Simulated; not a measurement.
# V_Br (site 2) in BaBr2 (Pnma), charge 0, part 2 of 2

Wanted: the geometry of V_Br (site 2) at charge 0 in BaBr2 (Pnma), and the states that it brings. We take a cell of 72 host atoms with 1 Br taken out.

Plane-wave PAW DFT, PBEsol; relaxation and single points of a defect supercell.

So far: The starting structure; Geometry, PBEsol.

### Step 3. Single point

Level of this step: plane-wave PAW DFT, PBEsol; single point of a neutral defect supercell on the structure relaxed with PBEsol; PAW set soft_1.

Defect states can disperse in a cell of this size, so the energy is taken again at a 2×2×2 shifted mesh, on the relaxed structure. This run also reports how far each state near the gap is spread, and the spin density at the nuclei.

The sampling is now a 2×2×2 shifted mesh.

Input file q0_M1.point/input.yaml:

```yaml
crystal:
  checkpoint: "../q0_M1.relax.run"
  host: checkpoint
basis:
  ecutwfc: 420
  xc_grid: 2
hamiltonian:
  xc: pbesol
  pseudopotentials: { kind: paw, paw: { folder: soft_1 }, xc_functional: pbe }
kpoints:
  mp_grid: { grid: [2, 2, 2], shift: [0.5, 0.5, 0.5] }
magnetization:
  spin_polarized: true
  initial_magnetization: 1
  spin_locking: { lock_magnetization: hard }
scf:
  occupations: { method: fermi_dirac, width: 0.01 }
  max_iter: 100
output:
  forces: true
  eigenvalues: true
  charged_corrections:
    epsilon: [3.83, 3.85, 3.88]
    static_epsilon: [11.3, 10.17, 11.19]
    defect_position: [0.513939, 0.416667, 0.169178]
  eigenstates: { localisation: true }
  populations: true
  efg: {}
checkpoint:
  read: "../q0_M1.relax.run"
  write: "../q0_M1.point.run"
  compress: false
  write_wavefunctions: false
  write_every: 100000
```

Started as:

```
dft run input.yaml --threads 8 --pin off --max-ram 15073MiB --backend cpu --events-out ev --progress --plain --runs-dir out
```

Numbers of over 12 decimals in the logs are rounded to 6 here.

The log of the run:

```text
[...]
crystal.checkpoint: the structure is that of <dir>, a `relax` run, at its step 4: its result, under pbesol at a charge of 0 e; 71 atoms read, 0 with a starting moment; crystal.structure_sha256 for this input is
Ba: output.efg is read without spin–orbit coupling, which moves field gradients at and beside such atoms by some per cent and up to a factor of two; PAW files take it under magnetization.noncollinear and magnetization.spin_orbit
[...]
Crystal: 71 atoms, lattice volume = 2357.899 Å³
Basis set: ecut = 420 eV, 46151 PW (Γ), exchange–correlation on 240×200×144 points (8 copies of the dense FFT grid, shifted against one another)
Bands: 356, of which v1, the nominal top of the filled ones, is band 285 counted from 1 (284 counted from 0)
Symmetry: 1 space group operations
[...]
k-points: 4 of 8 (time reversal used)
[...]
Stability of the state it starts from, as read at its close in the collinear treatment: not read negative (Ritz values of 1 − χ₀K, real part plus size of imaginary part, from 1.0 to 1.9, by its mixing steps under no symmetry); [...]
Starting moments: Σ|m| = 1 μB on 71 of 71 sites; this step starts from the density that it was given
[...]
iter 1 solved again at ethr=4.75e-7 eV; its pass at ethr=3.10e-3 eV (dr2=2.70e-3 eV) is discarded
[...]
SCF iter   4: F=-269479.155335 eV  HF=-269479.155335 eV  |F-HF|=3.20e-9  |Δ(HF+E_count)|=   8.50e-9  Δρ=5.77e-7 (↑5.42e-7 ↓5.77e-7)  dr2=2.33e-8  dr2_m=4.35e-10  M=1.000 μB ∫|m|=1.024 μB  ethr=1.76e-11  ⟨swp⟩=8.5  Hψ=11330  notcnv=0
SCF 1 converged in 4 iterations: F = -269479.155335 eV  dr2 = 2.33e-8
[...]
SCF converged after 4 iterations
Magnetization: 1.0000 μB (285.0000 up, 284.0000 down)
Absolute magnetization: 1.0264 μB (∫|ρ↑−ρ↓|, with the PAW one-centre terms)
[...]
Per-site moments (μB) at R_I (Å): [(0.000153464, 1.312493), (0.030442, 1.309267), (0.00175734, 1.314038), [... 68 left out ...]
Free energy (F): -269479.155335 eV
[...]
Internal energy: -269479.155335 eV  (E = F + TS)
E sigma→0 (E₀):  -269479.155335 eV
Fermi energy:    8.249463 (↑ 8.303568, ↓ 6.428380) eV
[...]
--- Forces (eV/Å), atoms counted from 1 ---
  atom   1  Ba     0.00288088     0.00293619    -0.00137440
  atom   2  Ba    -0.00026472     0.00341204    -0.00207859
  [... 8 atoms left out ...]
  atom  11  Br     0.00218642     0.00073819     0.00068830
  [... 2 atoms left out ...]
  atom  14  Ba    -0.00214951    -0.00358526     0.00066673
  [... 7 atoms left out ...]
  atom  22  Br     0.00241935    -0.00196256     0.00179412
  atom  23  Br     0.00165220     0.00061216    -0.00046389
  [... 16 atoms left out ...]
  atom  40  Ba    -0.00010558     0.00237379     0.00055573
  [... 4 atoms left out ...]
  atom  45  Br     0.00021630    -0.00049095    -0.00063939
  [... 3 atoms left out ...]
  atom  49  Ba    -0.00352946    -0.00229649    -0.00044201
  [... 2 atoms left out ...]
  atom  52  Ba    -0.00151904    -0.00404475    -0.00001911
  [... 3 atoms left out ...]
  atom  56  Br     0.00295152     0.00332281     0.00108325
  [... 15 atoms left out ...]
  max |Σ_I F_I| component: 3.08e-5 eV/Å
--- PAW observables at the nuclei: V_zz in 10²¹ V/m², potentials from the cell's mean, atoms counted from 1 ---
  [... 2 lines on atoms farther from the defect left out ...]
  atom   2  Ba V_zz =    -5.326489   η = 0.5588   by run symmetry: allowed
            electrostatic potential = -9621.866464 V   contact ρ = 2226491.979826 e/Å³   contact ρ_s (e/Å³): all electrons +1.288888, valence +1.280358
  [... 16 lines on atoms farther from the defect left out ...]
  atom  11  Br V_zz =    +5.256322   η = 0.0309   by run symmetry: allowed
[...]
atom  14  Ba V_zz =    -5.332565   η = 0.5701   by run symmetry: allowed
[...]
atom  22  Br V_zz =    +5.271786   η = 0.1088   by run symmetry: allowed
[...]
atom  23  Br V_zz =    +5.265568   η = 0.0347   by run symmetry: allowed
[...]
atom  40  Ba V_zz =    -4.489987   η = 0.6368   by run symmetry: allowed
[...]
atom  45  Br V_zz =    +4.331911   η = 0.5475   by run symmetry: allowed
[...]
atom  49  Ba V_zz =    +6.175461   η = 0.7364   by run symmetry: allowed
[...]
atom  52  Ba V_zz =    -4.482390   η = 0.6413   by run symmetry: allowed
[...]
atom  56  Br V_zz =    +4.326837   η = 0.5534   by run symmetry: allowed
[...]
--- Band table (eV; the first three rows and the last of 8) ---
[...]
[... further k-points left out ...]
--- Löwdin populations: 71 sites ---
  site symbol       q [e]    m [muB]
     0     Ba      8.3852     0.0002
     1     Ba      8.4342     0.0837
  [... 8 atoms left out ...]
    10     Br      7.6778     0.0031
  [... 2 atoms left out ...]
    13     Ba      8.4344     0.0839
  [... 7 atoms left out ...]
    21     Br      7.6787     0.0052
    22     Br      7.6778     0.0031
  [... 16 atoms left out ...]
    39     Ba      8.4017     0.0363
  [... 4 atoms left out ...]
    44     Br      7.6773     0.0045
  [... 3 atoms left out ...]
    48     Ba      8.4424     0.0930
  [... 2 atoms left out ...]
    51     Ba      8.4016     0.0363
  [... 3 atoms left out ...]
    55     Br      7.6773     0.0045
  [... 15 atoms left out ...]
  spilling = 0.011611 (of n_electrons = 569.000000)
```

Elapsed: 5.6 min, on 8 threads of Arm Neoverse V1, shared host; peak memory 9.7 GiB.

Under PBEsol at a 2×2×2 shifted mesh the largest force component on this structure is 0.01 eV/Å.

States next to the filling edge at the first k-point, on the run's own zero (eigenstates.tsv). The participation number counts the atoms that a state is spread over, of 71; bands count from 0.

| spin | band | energy (eV) | occupation | participation | largest share on | share |
| --- | --- | --- | --- | --- | --- | --- |
| down | 278 | 4.162 | 1.00 | 38.4 | Br34 | 0.05 |
| down | 279 | 4.178 | 1.00 | 40.6 | Br36 | 0.05 |
| down | 280 | 4.183 | 1.00 | 38.9 | Br20 | 0.06 |
| down | 281 | 4.207 | 1.00 | 43.9 | Br30 | 0.04 |
| down | 282 | 4.236 | 1.00 | 43.6 | Br12 | 0.04 |
| down | 283 | 4.265 | 1.00 | 37.7 | Br10 | 0.04 |
| down | 284 | 8.588 | 0.00 | 18.5 | Ba49 | 0.12 |
| down | 285 | 8.742 | 0.00 | 54.7 | Ba2 | 0.04 |
| down | 286 | 8.976 | 0.00 | 57.4 | Ba63 | 0.03 |
| down | 287 | 9.090 | 0.00 | 57.8 | Ba1 | 0.03 |
| down | 288 | 9.112 | 0.00 | 56.1 | Ba50 | 0.03 |
| up | 279 | 4.177 | 1.00 | 40.3 | Br36 | 0.05 |
| up | 280 | 4.182 | 1.00 | 38.2 | Br20 | 0.06 |
| up | 281 | 4.206 | 1.00 | 43.9 | Br30 | 0.04 |
| up | 282 | 4.234 | 1.00 | 43.5 | Br12 | 0.04 |
| up | 283 | 4.264 | 1.00 | 37.5 | Br10 | 0.04 |
| up | 284 | 7.909 | 1.00 | 10.8 | Ba49 | 0.16 |
| up | 285 | 8.698 | 0.00 | 60.2 | Ba28 | 0.03 |
| up | 286 | 8.953 | 0.00 | 56.4 | Ba52 | 0.03 |
| up | 287 | 9.057 | 0.00 | 44.1 | Ba52 | 0.07 |
| up | 288 | 9.078 | 0.00 | 55.4 | Ba14 | 0.03 |
| up | 289 | 9.104 | 0.00 | 51.3 | Ba60 | 0.04 |

Under PBEsol at the first k-point of a 2×2×2 shifted mesh, the highest filled state is spin up, spread over 11 of 71 atoms, and the lowest empty one, 0.68 eV above it, is spin down, spread over 18 of 71 atoms.

Löwdin populations of the atoms near the centre, and their excess over far atoms of the same element, which can also hold differences between inequivalent host sites (the log counts sites from 0):

| atom | distance from the centre (Å) | electrons | excess |
| --- | --- | --- | --- |
| Ba49 | 3.34 | 8.442 | 0.056 |
| Ba2 | 3.39 | 8.434 | 0.048 |
| Ba14 | 3.39 | 8.434 | 0.048 |
| Br45 | 3.69 | 7.677 | -0.002 |
| Br56 | 3.70 | 7.677 | -0.002 |
| Br11 | 3.74 | 7.678 | -0.001 |
| Br23 | 3.75 | 7.678 | -0.001 |
| Ba40 | 3.77 | 8.402 | 0.016 |

The atoms' spheres hold 0.19 of the 1 μB, none over 0.04 μB.

Contact couplings A = (2/3) μ0 ge μB gN μN ρs / (2S h), for each element's most abundant magnetic isotope:

| atom | isotope | distance from the centre (Å) | contact spin density (e/Å³) | A (MHz) |
| --- | --- | --- | --- | --- |
| Ba14 | 137Ba | 3.39 | 1.29 | 95.7 |
| Ba2 | 137Ba | 3.39 | 1.29 | 95.5 |
| Ba49 | 137Ba | 3.34 | 1.11 | 82.5 |
| Br22 | 79Br | 3.91 | 0.237 | 39.4 |
| Br56 | 79Br | 3.70 | 0.201 | 33.5 |
| Br45 | 79Br | 3.69 | 0.201 | 33.4 |
| Br11 | 79Br | 3.74 | 0.178 | 29.7 |
| Br23 | 79Br | 3.75 | 0.178 | 29.7 |
| Ba40 | 137Ba | 3.77 | 0.249 | 18.5 |
| Ba52 | 137Ba | 3.77 | 0.249 | 18.4 |

From the caveats of place-levels on the PBEsol run of this state at a 2×2×2 shifted mesh, each cut to its opening words:

- charge 0 (1 μB): flagged: stability check not made

### Step 4. What came out

```json
{"charge": "0", "total moment": "1.00 μB, locked in the input", "energy gained in the first finished relaxation of this state as set up": "0.28 eV, from the randomly displaced start", "largest displacement from the ideal sites": "0.07 Å", "atoms nearest to the centre": "Ba 3.34, Ba 3.39, Ba 3.39, Br 3.69, Br 3.70, Br 3.74, Br 3.75, Ba 3.77, Ba 3.77 Å", "highest filled state at the first k-point": "spin up, spread over 11 of 71 atoms", "lowest empty state at the first k-point": "0.68 eV above it, spin down, spread over 18 of 71 atoms", "largest contact hyperfine coupling": "96 MHz (137Ba, Ba14)"}
```

**Reading.** At charge 0 the cell relaxes by 0.28 eV from its start (a figure that depends in part on that start) in its first finished relaxation; after the last one (PBEsol) atoms stand up to 0.07 Å from the ideal sites; at the first k-point the highest filled state is spread over 11 of 71 atoms and the lowest empty one lies 0.68 eV above it. place-levels (PBEsol) holds charge 0 at 1 μB, and puts (+1/0) at 3.74 eV and (0/−1) at 4.25 eV (with band filling) above the valence top, with a gap of 4.12 eV. The energy fell by 0.279 eV from the randomly displaced start; against the sites as typed, Br56 ends farthest off, by 0.07 Å, once the mean shift is taken out. Limits: PBEsol makes the gap too small and tends to spread out bound carriers; spin–orbit coupling, which can matter with heavy atoms, is left out.

[Logs are printed without paths, hosts, clocks, repeated set-up lines and the standing remarks that a program may print on its own settings, such as how far it seeks lower states.]

[Hosts, paths, dates, database ids (printed as entryN), source tags and the programs' standing remarks are cut or masked in the printed files.]

[A defect's name tells the site on which it was built; relaxed atoms can leave that site.]

[For some hosts the program warned that the k-mesh of the response run may be too coarse for force constants and the static dielectric constant; such warnings are not shown here.]
